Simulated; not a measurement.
**The vacancy V_Li in LiLaO2 (P2_1/c) at charge +1**

Aim: the structure, spin and electronic states of V_Li in LiLaO2 (P2_1/c) with charge +1. The model is a cell of 64 host atoms with 1 Li taken out.

Method: plane-wave PAW DFT, PBEsol and r2SCAN; relaxation and single points of a defect supercell at fixed charge in a uniform background.

## (1) The structure

The cell holds 63 atoms: 15 Li, 16 La and 32 O. Cell: a = 10.981 Å, b = 9.563 Å, c = 10.981 Å, α = 111.2°, β = 111.8°, γ = 111.1°. It derives from LiLaO2 (space group P2_1/c). Nearest the centre at fractional (0.664, 0.676, 0.653): O51 at 1.91 Å, O55 at 1.99 Å, O43 at 2.13 Å, O39 at 2.13 Å, La31 at 2.75 Å, O56 at 2.87 Å, La27 at 2.95 Å, La26 at 3.09 Å. The cell carries charge +1.

The host's dielectric constants go in as inputs: (4.50, 4.58, 4.51) for the electrons alone, principal values (19.87, 20.07, 24.42) with the ions, from a response run on this crystal (DFPT, PBEsol) at that run's own cell.

The cell's shortest repeat is 9.6 Å.

The run is spin-polarised, with the moment locked to 2 μB.

## (2) Relaxation, PBEsol

Each atom starts 0.05 Å or so off its site in a random direction. Forces are taken at one point at (¼, ¼, ¼). The cell holds 1 electron fewer than the neutral one, with a uniform background that keeps it neutral on the whole. The moment is locked at 2 μB to get this spin state; other moments, where tried, are runs of their own.

qp1_M2.relax/input.yaml

```yaml
crystal:
  lattice:
    - [-7.10172383, 6.15869257, 5.67639954]
    - [4.55785073, -6.15869257, 5.72242795]
    - [7.10172383, 6.15869257, -5.67639954]
  atoms:
    - { symbol: Li, position: [0.33570452, 0.3238903, 0.34722589] }
    - { symbol: Li, position: [0.33570452, 0.8238903, 0.84722589] }
    - { symbol: Li, position: [0.83570452, 0.3238903, 0.84722589] }
    - { symbol: Li, position: [0.83570452, 0.8238903, 0.34722589] }
    - { symbol: Li, position: [0.02333559, 0.4261097, 0.26181421] }
    - { symbol: Li, position: [0.02333559, 0.9261097, 0.76181421] }
    - { symbol: Li, position: [0.52333559, 0.4261097, 0.76181421] }
    - { symbol: Li, position: [0.52333559, 0.9261097, 0.26181421] }
    - { symbol: Li, position: [0.16429548, 0.1761097, 0.65277411] }
    - { symbol: Li, position: [0.16429548, 0.6761097, 0.15277411] }
    - { symbol: Li, position: [0.66429548, 0.1761097, 0.15277411] }
    - { symbol: Li, position: [0.66429548, 0.6761097, 0.65277411] }
    - { symbol: Li, position: [0.47666441, 0.0738903, 0.73818579] }
    - { symbol: Li, position: [0.47666441, 0.5738903, 0.23818579] }
    - { symbol: Li, position: [0.97666441, 0.0738903, 0.23818579] }
    - { symbol: Li, position: [0.97666441, 0.5738903, 0.73818579] }
    - { symbol: La, position: [0.31346854, 0.49787746, 0.61403179] }
    - { symbol: La, position: [0.31346854, 0.99787746, 0.11403179] }
    - { symbol: La, position: [0.81346854, 0.49787746, 0.11403179] }
    - { symbol: La, position: [0.81346854, 0.99787746, 0.61403179] }
    - { symbol: La, position: [0.11615433, 0.25212254, 0.06559107] }
    - { symbol: La, position: [0.11615433, 0.75212254, 0.56559107] }
    - { symbol: La, position: [0.61615433, 0.25212254, 0.56559107] }
    - { symbol: La, position: [0.61615433, 0.75212254, 0.06559107] }
    - { symbol: La, position: [0.18653146, 0.00212254, 0.38596821] }
    - { symbol: La, position: [0.18653146, 0.50212254, 0.88596821] }
    - { symbol: La, position: [0.68653146, 0.00212254, 0.88596821] }
    - { symbol: La, position: [0.68653146, 0.50212254, 0.38596821] }
    - { symbol: La, position: [0.38384567, 0.24787746, 0.93440893] }
    - { symbol: La, position: [0.38384567, 0.74787746, 0.43440893] }
    - { symbol: La, position: [0.88384567, 0.24787746, 0.43440893] }
    - { symbol: La, position: [0.88384567, 0.74787746, 0.93440893] }
    - { symbol: O, position: [0.12729314, 0.05250471, 0.16469353] }
    - { symbol: O, position: [0.12729314, 0.55250471, 0.66469353] }
    - { symbol: O, position: [0.62729314, 0.05250471, 0.66469353] }
    - { symbol: O, position: [0.62729314, 0.55250471, 0.16469353] }
    - { symbol: O, position: [0.11218881, 0.19749529, 0.82478842] }
    - { symbol: O, position: [0.11218881, 0.69749529, 0.32478842] }
    - { symbol: O, position: [0.61218881, 0.19749529, 0.32478842] }
    - { symbol: O, position: [0.61218881, 0.69749529, 0.82478842] }
    - { symbol: O, position: [0.37270686, 0.44749529, 0.83530647] }
    - { symbol: O, position: [0.37270686, 0.94749529, 0.33530647] }
    - { symbol: O, position: [0.87270686, 0.44749529, 0.33530647] }
    - { symbol: O, position: [0.87270686, 0.94749529, 0.83530647] }
    - { symbol: O, position: [0.38781119, 0.30250471, 0.17521158] }
    - { symbol: O, position: [0.38781119, 0.80250471, 0.67521158] }
    - { symbol: O, position: [0.88781119, 0.30250471, 0.67521158] }
    - { symbol: O, position: [0.88781119, 0.80250471, 0.17521158] }
    - { symbol: O, position: [0.08328271, 0.18499896, 0.47130777] }
    - { symbol: O, position: [0.08328271, 0.68499896, 0.97130777] }
    - { symbol: O, position: [0.58328271, 0.18499896, 0.97130777] }
    - { symbol: O, position: [0.58328271, 0.68499896, 0.47130777] }
    - { symbol: O, position: [0.28630881, 0.06500104, 0.64828375] }
    - { symbol: O, position: [0.28630881, 0.56500104, 0.14828375] }
    - { symbol: O, position: [0.78630881, 0.06500104, 0.14828375] }
    - { symbol: O, position: [0.78630881, 0.56500104, 0.64828375] }
    - { symbol: O, position: [0.41671729, 0.31500104, 0.52869223] }
    - { symbol: O, position: [0.41671729, 0.81500104, 0.02869223] }
    - { symbol: O, position: [0.91671729, 0.31500104, 0.02869223] }
    - { symbol: O, position: [0.91671729, 0.81500104, 0.52869223] }
    - { symbol: O, position: [0.21369119, 0.43499896, 0.35171625] }
    - { symbol: O, position: [0.21369119, 0.93499896, 0.85171625] }
    - { symbol: O, position: [0.71369119, 0.43499896, 0.85171625] }
    - { symbol: O, position: [0.71369119, 0.93499896, 0.35171625] }
  supercell: [1, 1, 1]
  defects: [{ vacancy: 11 }]
total_charge: 1
basis:
  ecutwfc: 420
  xc_grid: 2
hamiltonian:
  xc: pbesol
kpoints:
  mp_grid: { grid: [1, 1, 1], shift: [0.25, 0.25, 0.25] }
magnetization:
  spin_polarized: true
  initial_magnetization: 2
  spin_locking: { lock_magnetization: hard }
scf:
  occupations: { method: fixed }
  max_iter: 100
output:
  forces: true
  charged_corrections:
    epsilon: [4.5, 4.58, 4.51]
    static_epsilon: [[20.94, 0.0, 1.74], [0.0, 19.87, 0.0], [1.74, 0.0, 23.55]]
relax:
  f_tol: 0.02
  max_steps: 80
  random_displacement: { amplitude: 0.05, seed: 2521 }
checkpoint:
  write: "../qp1_M2.relax.run"
  compress: false
  write_wavefunctions: true
  write_every: 100000
```

Run with:

```sh
dft run input.yaml --threads 4 --pin off --max-ram 7536MiB --backend cpu --events-out ev --progress --plain --runs-dir out
```

Numbers of over 12 decimals in the logs are rounded to 6 here.

Output:

```text
[... repeated set-up lines and file paths are left out, and long positions are rounded to six places ...]
Engine: dft, aarch64-unknown-linux-gnu
Pseudopotentials: kind: paw
Pseudopotential: Li, paw, valence charge 3, recommended cutoff 420 eV (normal), Li.paw
Pseudopotential: La, paw, valence charge 11, recommended cutoff 420 eV (normal), La.paw
Pseudopotential: O, paw, valence charge 6, recommended cutoff 420 eV (normal), O.paw
Functional definition: PBEsol
  exchange = pbesol_x
  correlation = pbesol_c
Crystal: 63 atoms, lattice volume = 819.245 Å³
Basis set: ecut = 420 eV, 16015 PW (Γ), exchange–correlation on 150×128×150 points (8 copies of the dense FFT grid, shifted against one another)
Bands: 270, of which v1, the nominal top of the filled ones, is band 206 counted from 1 (205 counted from 0)
Symmetry: 1 space group operations
k-points: 1
Non-local potential: Li, projectors of the file, l = 0: 3, l = 1: 2, l = 2: 1
Non-local potential: La, projectors of the file, l = 0: 3, l = 1: 2, l = 2: 2, l = 3: 3
Non-local potential: O, projectors of the file, l = 0: 2, l = 1: 2, l = 2: 1
PAW form: soft (Blöchl's): semilocal exchange-correlation on the pseudo side does not see the compensation charge
PAW frozen core: La, regenerated for the run's functional, and the local potential with it (the file was generated under x = pbe(κ = 0.804, μ = 0.219515), c = pbe(β = 0.066725))
PAW frozen core: O, regenerated for the run's functional, and the local potential with it (the file was generated under x = pbe(κ = 0.804, μ = 0.219515), c = pbe(β = 0.066725))
PAW one-centre angular grid: Li, 110 points (default); XC on 64 Gauss nodes
PAW one-centre angular grid: La, 590 points (default); XC on 64 Gauss nodes
PAW one-centre angular grid: O, 110 points (default); XC on 64 Gauss nodes
Initial density: superposition of atomic densities (chi_scale 0.1, normalization cell, long waves kept (reshape's long-wave potential 0.10 eV rms))
Starting moments: Σ|m| = 2 μB on 63 of 63 sites
Initial wavefunctions: pseudopotential atomic-orbital guess
Functional: x = pbesol(κ = 0.804, μ = 0.123457), c = pbesol(β = 0.046)
SCF iter   1: F=—  HF=-119685.461267 eV  |F-HF|=—  |Δ(HF+E_count)|=         —  Δρ=4.33e-2 (↑3.13e-2 ↓4.33e-2)  dr2=5.45e1  dr2_m=1.19e0  M=2.000 μB ∫|m|=2.081 μB  β_m=0.30  ethr=3.10e-3  ⟨swp⟩=5.0  Hψ=1854  notcnv=0  defer=90
preconditioner: auto → Resta (q_TF=auto, 2.433 Å⁻¹)  ε∞=5.9  [insulator: Δε(μ)=0.105 eV  Ē_g=10.969 eV  n_scr=198 (ndim 8)  ℏωp=24.3 eV  f_vac=0.000  ε∞_Penn≈5.9]
spin=Collinear: Resta preconditioning applied to the charge; magnetization (m = ρ↑ − ρ↓) channel mixes plain (no charge-response kernel on spin).
SCF iter   2: F=—  HF=-119679.464856 eV  |F-HF|=—  |Δ(HF+E_count)|=    6.00e0  Δρ=2.41e-2 (↑1.63e-2 ↓2.41e-2)  dr2=1.57e1  dr2_m=4.21e-1  M=2.000 μB ∫|m|=2.081 μB  β_m=0.33  ethr=3.10e-3  ⟨swp⟩=3.5  Hψ=937  notcnv=0  defer=124
SCF iter   3: F=—  HF=-119677.962207 eV  |F-HF|=—  |Δ(HF+E_count)|=    1.50e0  Δρ=1.92e-2 (↑1.11e-2 ↓1.92e-2)  dr2=9.56e0  dr2_m=4.05e-1  M=2.000 μB ∫|m|=2.060 μB  β_m=0.36  ethr=3.10e-3  ⟨swp⟩=3.5  Hψ=694  notcnv=0  defer=121
SCF iter   4: F=—  HF=-119677.587604 eV  |F-HF|=—  |Δ(HF+E_count)|=   3.75e-1  Δρ=1.28e-2 (↑6.73e-3 ↓1.28e-2)  dr2=3.82e0  dr2_m=1.88e-1  M=2.000 μB ∫|m|=2.136 μB  β_m=0.42  ethr=2.32e-3  ⟨swp⟩=3.0  Hψ=551  notcnv=0  defer=123
SCF iter   5: F=—  HF=-119677.330902 eV  |F-HF|=—  |Δ(HF+E_count)|=   2.57e-1  Δρ=1.14e-2 (↑3.66e-3 ↓1.14e-2)  dr2=2.22e0  dr2_m=1.84e-1  M=2.000 μB ∫|m|=2.204 μB  β_m=0.38  ethr=9.27e-4  ⟨swp⟩=3.0  Hψ=703  notcnv=0  defer=124
SCF iter   6: F=—  HF=-119677.245879 eV  |F-HF|=—  |Δ(HF+E_count)|=   8.50e-2  Δρ=5.26e-3 (↑2.14e-3 ↓5.26e-3)  dr2=3.80e-1  dr2_m=5.40e-2  M=2.000 μB ∫|m|=2.202 μB  β_m=0.43  ethr=5.38e-4  ⟨swp⟩=2.5  Hψ=469  notcnv=0  defer=124
SCF iter   7: F=—  HF=-119677.263999 eV  |F-HF|=—  |Δ(HF+E_count)|=   1.81e-2  Δρ=3.56e-3 (↑1.52e-3 ↓3.56e-3)  dr2=1.95e-1  dr2_m=2.19e-2  M=2.000 μB ∫|m|=2.212 μB  β_m=0.44  ethr=9.22e-5  ⟨swp⟩=2.5  Hψ=512  notcnv=0  defer=124
SCF iter   8: F=—  HF=-119677.274018 eV  |F-HF|=—  |Δ(HF+E_count)|=   1.00e-2  Δρ=3.54e-3 (↑7.87e-4 ↓3.54e-3)  dr2=1.42e-1  dr2_m=2.27e-2  M=2.000 μB ∫|m|=2.232 μB  β_m=0.44  ethr=4.73e-5  ⟨swp⟩=2.5  Hψ=610  notcnv=0  defer=124
SCF iter   9: F=—  HF=-119677.274709 eV  |F-HF|=—  |Δ(HF+E_count)|=   6.91e-4  Δρ=1.31e-3 (↑4.60e-4 ↓1.31e-3)  dr2=2.63e-2  dr2_m=2.74e-3  M=2.000 μB ∫|m|=2.230 μB  β_m=0.43  ethr=3.44e-5  ⟨swp⟩=2.5  Hψ=429  notcnv=0  defer=124
SCF iter  10: F=—  HF=-119677.275595 eV  |F-HF|=—  |Δ(HF+E_count)|=   8.86e-4  Δρ=8.65e-4 (↑3.03e-4 ↓8.65e-4)  dr2=1.06e-2  dr2_m=1.32e-3  M=2.000 μB ∫|m|=2.232 μB  β_m=0.41  ethr=6.39e-6  ⟨swp⟩=2.5  Hψ=619  notcnv=0  defer=124
SCF iter  11: F=—  HF=-119677.275788 eV  |F-HF|=—  |Δ(HF+E_count)|=   1.93e-4  Δρ=4.64e-4 (↑2.04e-4 ↓4.64e-4)  dr2=3.31e-3  dr2_m=4.47e-4  M=2.000 μB ∫|m|=2.233 μB  β_m=0.46  ethr=2.58e-6  ⟨swp⟩=2.0  Hψ=467  notcnv=0  defer=124
SCF iter  12: F=—  HF=-119677.276110 eV  |F-HF|=—  |Δ(HF+E_count)|=   3.22e-4  Δρ=2.51e-4 (↑1.04e-4 ↓2.51e-4)  dr2=8.02e-4  dr2_m=7.63e-5  M=2.000 μB ∫|m|=2.234 μB  β_m=0.44  ethr=8.03e-7  ⟨swp⟩=2.0  Hψ=546  notcnv=0  defer=124
SCF iter  13: F=—  HF=-119677.276151 eV  |F-HF|=—  |Δ(HF+E_count)|=   4.14e-5  Δρ=1.41e-4 (↑5.39e-5 ↓1.41e-4)  dr2=3.64e-4  dr2_m=3.14e-5  M=2.000 μB ∫|m|=2.234 μB  β_m=0.44  ethr=1.95e-7  ⟨swp⟩=2.0  Hψ=505  notcnv=0  defer=124
SCF iter  14: F=—  HF=-119677.276194 eV  |F-HF|=—  |Δ(HF+E_count)|=   4.28e-5  Δρ=1.62e-4 (↑3.59e-5 ↓1.62e-4)  dr2=3.07e-4  dr2_m=4.25e-5  M=2.000 μB ∫|m|=2.234 μB  β_m=0.39  ethr=8.83e-8  ⟨swp⟩=2.0  Hψ=503  notcnv=0  defer=124
SCF iter  15: F=—  HF=-119677.276196 eV  |F-HF|=—  |Δ(HF+E_count)|=   2.09e-6  Δρ=1.15e-4 (↑2.11e-5 ↓1.15e-4)  dr2=1.54e-4  dr2_m=2.36e-5  M=2.000 μB ∫|m|=2.234 μB  β_m=0.50  ethr=7.45e-8  ⟨swp⟩=1.0  Hψ=424  notcnv=0  defer=124
SCF iter  16: F=—  HF=-119677.276200 eV  |F-HF|=—  |Δ(HF+E_count)|=   3.62e-6  Δρ=4.98e-5 (↑1.62e-5 ↓4.98e-5)  dr2=3.98e-5  dr2_m=3.53e-6  M=2.000 μB ∫|m|=2.234 μB  β_m=0.43  ethr=3.73e-8  ⟨swp⟩=1.5  Hψ=432  notcnv=0  defer=124
SCF iter  17: F=—  HF=-119677.276200 eV  |F-HF|=—  |Δ(HF+E_count)|=   2.38e-7  Δρ=2.59e-5 (↑7.50e-6 ↓2.59e-5)  dr2=8.95e-6  dr2_m=1.38e-6  M=2.000 μB ∫|m|=2.234 μB  β_m=0.45  ethr=2.43e-9  ⟨swp⟩=2.0  Hψ=1336  notcnv=0
SCF iter  18: F=—  HF=-119677.276200 eV  |F-HF|=—  |Δ(HF+E_count)|=   4.66e-8  Δρ=9.14e-6 (↑4.35e-6 ↓9.14e-6)  dr2=1.31e-6  dr2_m=1.11e-7  M=2.000 μB ∫|m|=2.234 μB  β_m=0.46  ethr=2.17e-9  ⟨swp⟩=3.0  Hψ=1112  notcnv=0
[...]
SCF iter   1: F=—  HF=-119678.496710 eV  |F-HF|=—  |Δ(HF+E_count)|=         —  Δρ=3.43e-4 (↑1.91e-4 ↓3.43e-4)  dr2=2.75e-3  dr2_m=1.00e-4  M=2.000 μB ∫|m|=2.248 μB  β_m=0.30  ethr=7.56e-6  ⟨swp⟩=4.5  Hψ=868  notcnv=0  defer=124
SCF iter   2: F=—  HF=-119678.496426 eV  |F-HF|=—  |Δ(HF+E_count)|=   2.84e-4  Δρ=1.60e-4 (↑1.28e-4 ↓1.60e-4)  dr2=6.33e-4  dr2_m=1.75e-5  M=2.000 μB ∫|m|=2.248 μB  β_m=0.37  ethr=6.68e-7  ⟨swp⟩=2.0  Hψ=618  notcnv=0  defer=124
SCF iter   3: F=—  HF=-119678.496363 eV  |F-HF|=—  |Δ(HF+E_count)|=   6.26e-5  Δρ=9.81e-5 (↑7.28e-5 ↓9.81e-5)  dr2=2.49e-4  dr2_m=7.51e-6  M=2.000 μB ∫|m|=2.248 μB  β_m=0.49  ethr=1.54e-7  ⟨swp⟩=2.0  Hψ=728  notcnv=0  defer=114
SCF iter   4: F=—  HF=-119678.496335 eV  |F-HF|=—  |Δ(HF+E_count)|=   2.80e-5  Δρ=6.90e-5 (↑3.25e-5 ↓6.90e-5)  dr2=9.60e-5  dr2_m=4.30e-6  M=2.000 μB ∫|m|=2.248 μB  β_m=0.42  ethr=6.04e-8  ⟨swp⟩=2.0  Hψ=728  notcnv=0  defer=114
SCF iter   5: F=—  HF=-119678.496383 eV  |F-HF|=—  |Δ(HF+E_count)|=   4.70e-5  Δρ=1.75e-5 (↑1.42e-5 ↓1.75e-5)  dr2=9.11e-6  dr2_m=3.09e-7  M=2.000 μB ∫|m|=2.248 μB  β_m=0.57  ethr=2.33e-8  ⟨swp⟩=2.0  Hψ=549  notcnv=0  defer=114
SCF iter   6: F=—  HF=-119678.496383 eV  |F-HF|=—  |Δ(HF+E_count)|=   5.70e-7  Δρ=2.13e-5 (↑1.01e-5 ↓2.13e-5)  dr2=8.22e-6  dr2_m=4.08e-7  M=2.000 μB ∫|m|=2.248 μB  β_m=0.47  ethr=2.21e-9  ⟨swp⟩=2.0  Hψ=836  notcnv=0  defer=114
SCF iter   7: F=—  HF=-119678.496382 eV  |F-HF|=—  |Δ(HF+E_count)|=   7.42e-7  Δρ=4.86e-6 (↑3.46e-6 ↓4.86e-6)  dr2=4.26e-7  dr2_m=2.15e-8  M=2.000 μB ∫|m|=2.248 μB  β_m=0.57  ethr=2.00e-9  ⟨swp⟩=2.0  Hψ=593  notcnv=0  defer=114
SCF iter   8: F=—  HF=-119678.496383 eV  |F-HF|=—  |Δ(HF+E_count)|=   1.53e-7  Δρ=3.46e-6 (↑2.13e-6 ↓3.46e-6)  dr2=2.33e-7  dr2_m=1.01e-8  M=2.000 μB ∫|m|=2.248 μB  β_m=0.55  ethr=2.43e-11  ⟨swp⟩=4.0  Hψ=1455  notcnv=0
iter 9 did not close the SCF: its close was put off for a magnetic moment that had not settled (scf_convergence_deferred on its scf_iter line)
SCF iter   9: F=-119678.496383 eV  HF=-119678.496383 eV  |F-HF|=2.33e-8  |Δ(HF+E_count)|=   3.50e-8  Δρ=1.37e-6 (↑8.95e-7 ↓1.37e-6)  dr2=4.17e-8  dr2_m=1.31e-9  M=2.000 μB ∫|m|=2.248 μB  β_m=0.55  ethr=2.43e-11  ⟨swp⟩=2.0  Hψ=1427  notcnv=0
iter 10 did not close the SCF: its close was put off for a magnetic moment that had not settled (scf_convergence_deferred on its scf_iter line)
SCF iter  10: F=-119678.496383 eV  HF=-119678.496383 eV  |F-HF|=1.40e-8  |Δ(HF+E_count)|=   3.39e-9  Δρ=9.94e-7 (↑5.58e-7 ↓9.94e-7)  dr2=2.03e-8  dr2_m=6.73e-10  M=2.000 μB ∫|m|=2.248 μB  β_m=0.46  ethr=1.01e-11  ⟨swp⟩=1.0  Hψ=1324  notcnv=0
SCF iter  11: F=-119678.496383 eV  HF=-119678.496383 eV  |F-HF|=2.91e-10  |Δ(HF+E_count)|=  7.86e-10  Δρ=3.08e-7 (↑2.38e-7 ↓3.08e-7)  dr2=2.37e-9  dr2_m=5.93e-11  M=2.000 μB ∫|m|=2.248 μB  ethr=4.93e-12  ⟨swp⟩=1.0  Hψ=1163  notcnv=0
SCF 7 converged in 11 iterations: F = -119678.496383 eV  dr2 = 2.37e-9
relax step   7: F+E_penalty+E_count = -119678.49638255 eV  Δ(F+E_penalty+E_count) = -9.297e-4 eV  max|allowed force component| = 1.808e-2 eV/Å  Δτ_max = 0.0149 Å  (11 SCF iters, accepted)
NSCF: frozen V_eff on 1 k-points
the band table was solved once a step of the walk had ended and its energy, with any forces and stress, was formed, with the checks that follow a solve (2817 applications of the Hamiltonian). They found nothing against the state; [...]
SCF converged after 11 iterations
Stability checked in part: among states of this total moment the steps that led to this state did not find it unstable. No probe was made; neither looks for a lower state of another moment (fixed_total_moment; see scf.lower_state_search)
Magnetization: 2.0000 μB (207.0000 up, 205.0000 down)
Absolute magnetization: 2.2507 μB (∫|ρ↑−ρ↓|, with the PAW one-centre terms)
Spin contamination: 0.0027 ħ² per cell (⟨S²⟩ above its minimum at these occupations)
Per-site moments (μB) at R_I (Å): [(-0.000472431, 0.787929), (-0.000373923, 0.786727), (-0.000561409, 0.786690), [... 60 left out ...]
Free energy (F): -119678.496383 eV
Harris-Foulkes:  -119678.496383 eV  (|F-HF|=2.91e-10)
Internal energy: -119678.496383 eV  (E = F + TS)
E sigma→0 (E₀):  -119678.496383 eV
Fermi energy:    8.337532 (↑ 8.334330, ↓ 8.337532) eV
--- Per-component energies (eV) ---
  E_band       = -1259.735428
  E_kinetic    = 9025.318558
  E_local      = -16201.153354  (includes V_loc(G=0)·N_el)
  E_nonlocal   = 2615.773380
  E_hartree    = 5629.579990
  E_xc         = -4735.457827
  E_vxc        = -5595.418630  (∫ρ·V_xc dr)
  E_paw        = -90432.390568  (= ΣΔE_a)
  E_vpaw       = -2363.492689  (= ΣTr[D̂ρ^β])
  E_aug_tail   = 0.077128  (compensation charges beyond the density's cutoff)
  E_ewald      = -25584.085054
  E_core_change = 3.841364  (= ΣΔE_core)
  E_smearing   = -0.000000  (= −TS)
  E_closure    = 0.000000  (closes the sum)
  E_deformation_potential = 20.422323  (in the stress; not in F)
  Σ components = -119678.496383   (vs F -119678.496383, Δ=0.00e0)
--- Forces (eV/Å), atoms counted from 1 ---
  atom   1  Li     0.00189856     0.00067495     0.00844270
  atom   2  Li     0.00208506     0.00307534    -0.00429741
  [... 16 atoms left out ...]
  atom  19  La    -0.00108477     0.00332107     0.00085119
  [... 6 atoms left out ...]
  atom  26  La     0.00202357    -0.00134357    -0.00693183
  atom  27  La    -0.00852180    -0.00028977     0.00337648
  [... 3 atoms left out ...]
  atom  31  La    -0.00241214    -0.00660444    -0.00618134
  [... 7 atoms left out ...]
  atom  39  O      0.00024206    -0.00373010     0.00851096
  [... 3 atoms left out ...]
  atom  43  O      0.00014008    -0.00560331    -0.00733242
  [... 7 atoms left out ...]
  atom  51  O      0.00422539     0.00253270     0.00172271
  [... 3 atoms left out ...]
  atom  55  O      0.00648111    -0.01194640    -0.00499700
  atom  56  O      0.00009032    -0.00049882     0.00087312
  [... 7 atoms left out ...]
  max |Σ_I F_I| component: 1.36e-5 eV/Å
--- Charged-cell corrections in eV (Makov–Payne, q = +1.000 e, ε = [[20.940, 0.000, 1.740], [0.000, 19.870, 0.000], [1.740, 0.000, 23.550]]) ---
  F (periodic)     = -119678.496383  (uncorrected; the corrections below are reported, never added to it)
  E_corr1          = +0.103348  (monopole, q²α_M/2ε̄L, of the cell on which ε is isotropic)
  F Makov-Payne    = -119678.393034  (F + E_corr1; no measured alignment; for a localised charge, not one spread in a band: unchecked)
  no potential alignment in this run, which stands beside a crystal: run the host's input off dft write-host-input, and read the two finished runs by dft place-levels (neither reads a slab, a wire or a sheet, whose cell leaves a vacuum)
--- Band table (eV) ---
  k-point 0 ↑: bands = ["-34.0982", "-34.0967", "-34.0943", "-34.0656", [... 262 left out ...] "13.9423", "13.9520", "13.9610", "13.9682"]
  k-point 0 ↓: bands = ["-34.0997", "-34.0978", "-34.0958", "-34.0668", [... 262 left out ...] "13.9460", "13.9550", "13.9638", "13.9713"]
--- Relaxed structure (7 steps of the walk, 7 accepted, 0 SCFs on fresh bases) ---
  F+E_penalty+E_count = -119678.49638255 eV   max|allowed force component| = 1.808e-2 eV/Å
  atoms:
    - { symbol: Li, position: [0.334508, 0.320622, 0.347851] }
    - { symbol: Li, position: [0.340198, 0.826465, 0.849136] }
    [... 16 atoms left out ...]
    - { symbol: La, position: [0.812430, 0.995305, 0.614877] }
    [... 6 atoms left out ...]
    - { symbol: La, position: [0.687457, 0.000112, 0.884036] }
    - { symbol: La, position: [0.685508, 0.510343, 0.398211] }
    [... 3 atoms left out ...]
    - { symbol: La, position: [0.865419, 0.739005, 0.909526] }
    [... 7 atoms left out ...]
    - { symbol: O, position: [0.610824, 0.704531, 0.838861] }
    [... 3 atoms left out ...]
    - { symbol: O, position: [0.882540, 0.961872, 0.844040] }
    [... 7 atoms left out ...]
    - { symbol: O, position: [0.582905, 0.694343, 0.454845] }
    [... 3 atoms left out ...]
    - { symbol: O, position: [0.800038, 0.554047, 0.647593] }
    - { symbol: O, position: [0.412833, 0.307479, 0.527567] }
    [... 7 atoms left out ...]
```

The job ended after 4 min (4 threads of Arm Neoverse V1, shared host; peak memory 2.6 GiB; 16 min of CPU time).

(Continued in part 2 of 2.)

[Logs are printed without paths, hosts, clocks, repeated set-up lines and the standing remarks that a program may print on its own settings, such as how far it seeks lower states.]

[Hosts, paths, dates, database ids (printed as entryN), source tags and the programs' standing remarks are cut or masked in the printed files.]

[A defect's name tells the site on which it was built; relaxed atoms can leave that site.]

[For some hosts the program warned that the k-mesh of the response run may be too coarse for force constants and the static dielectric constant; such warnings are not shown here.]
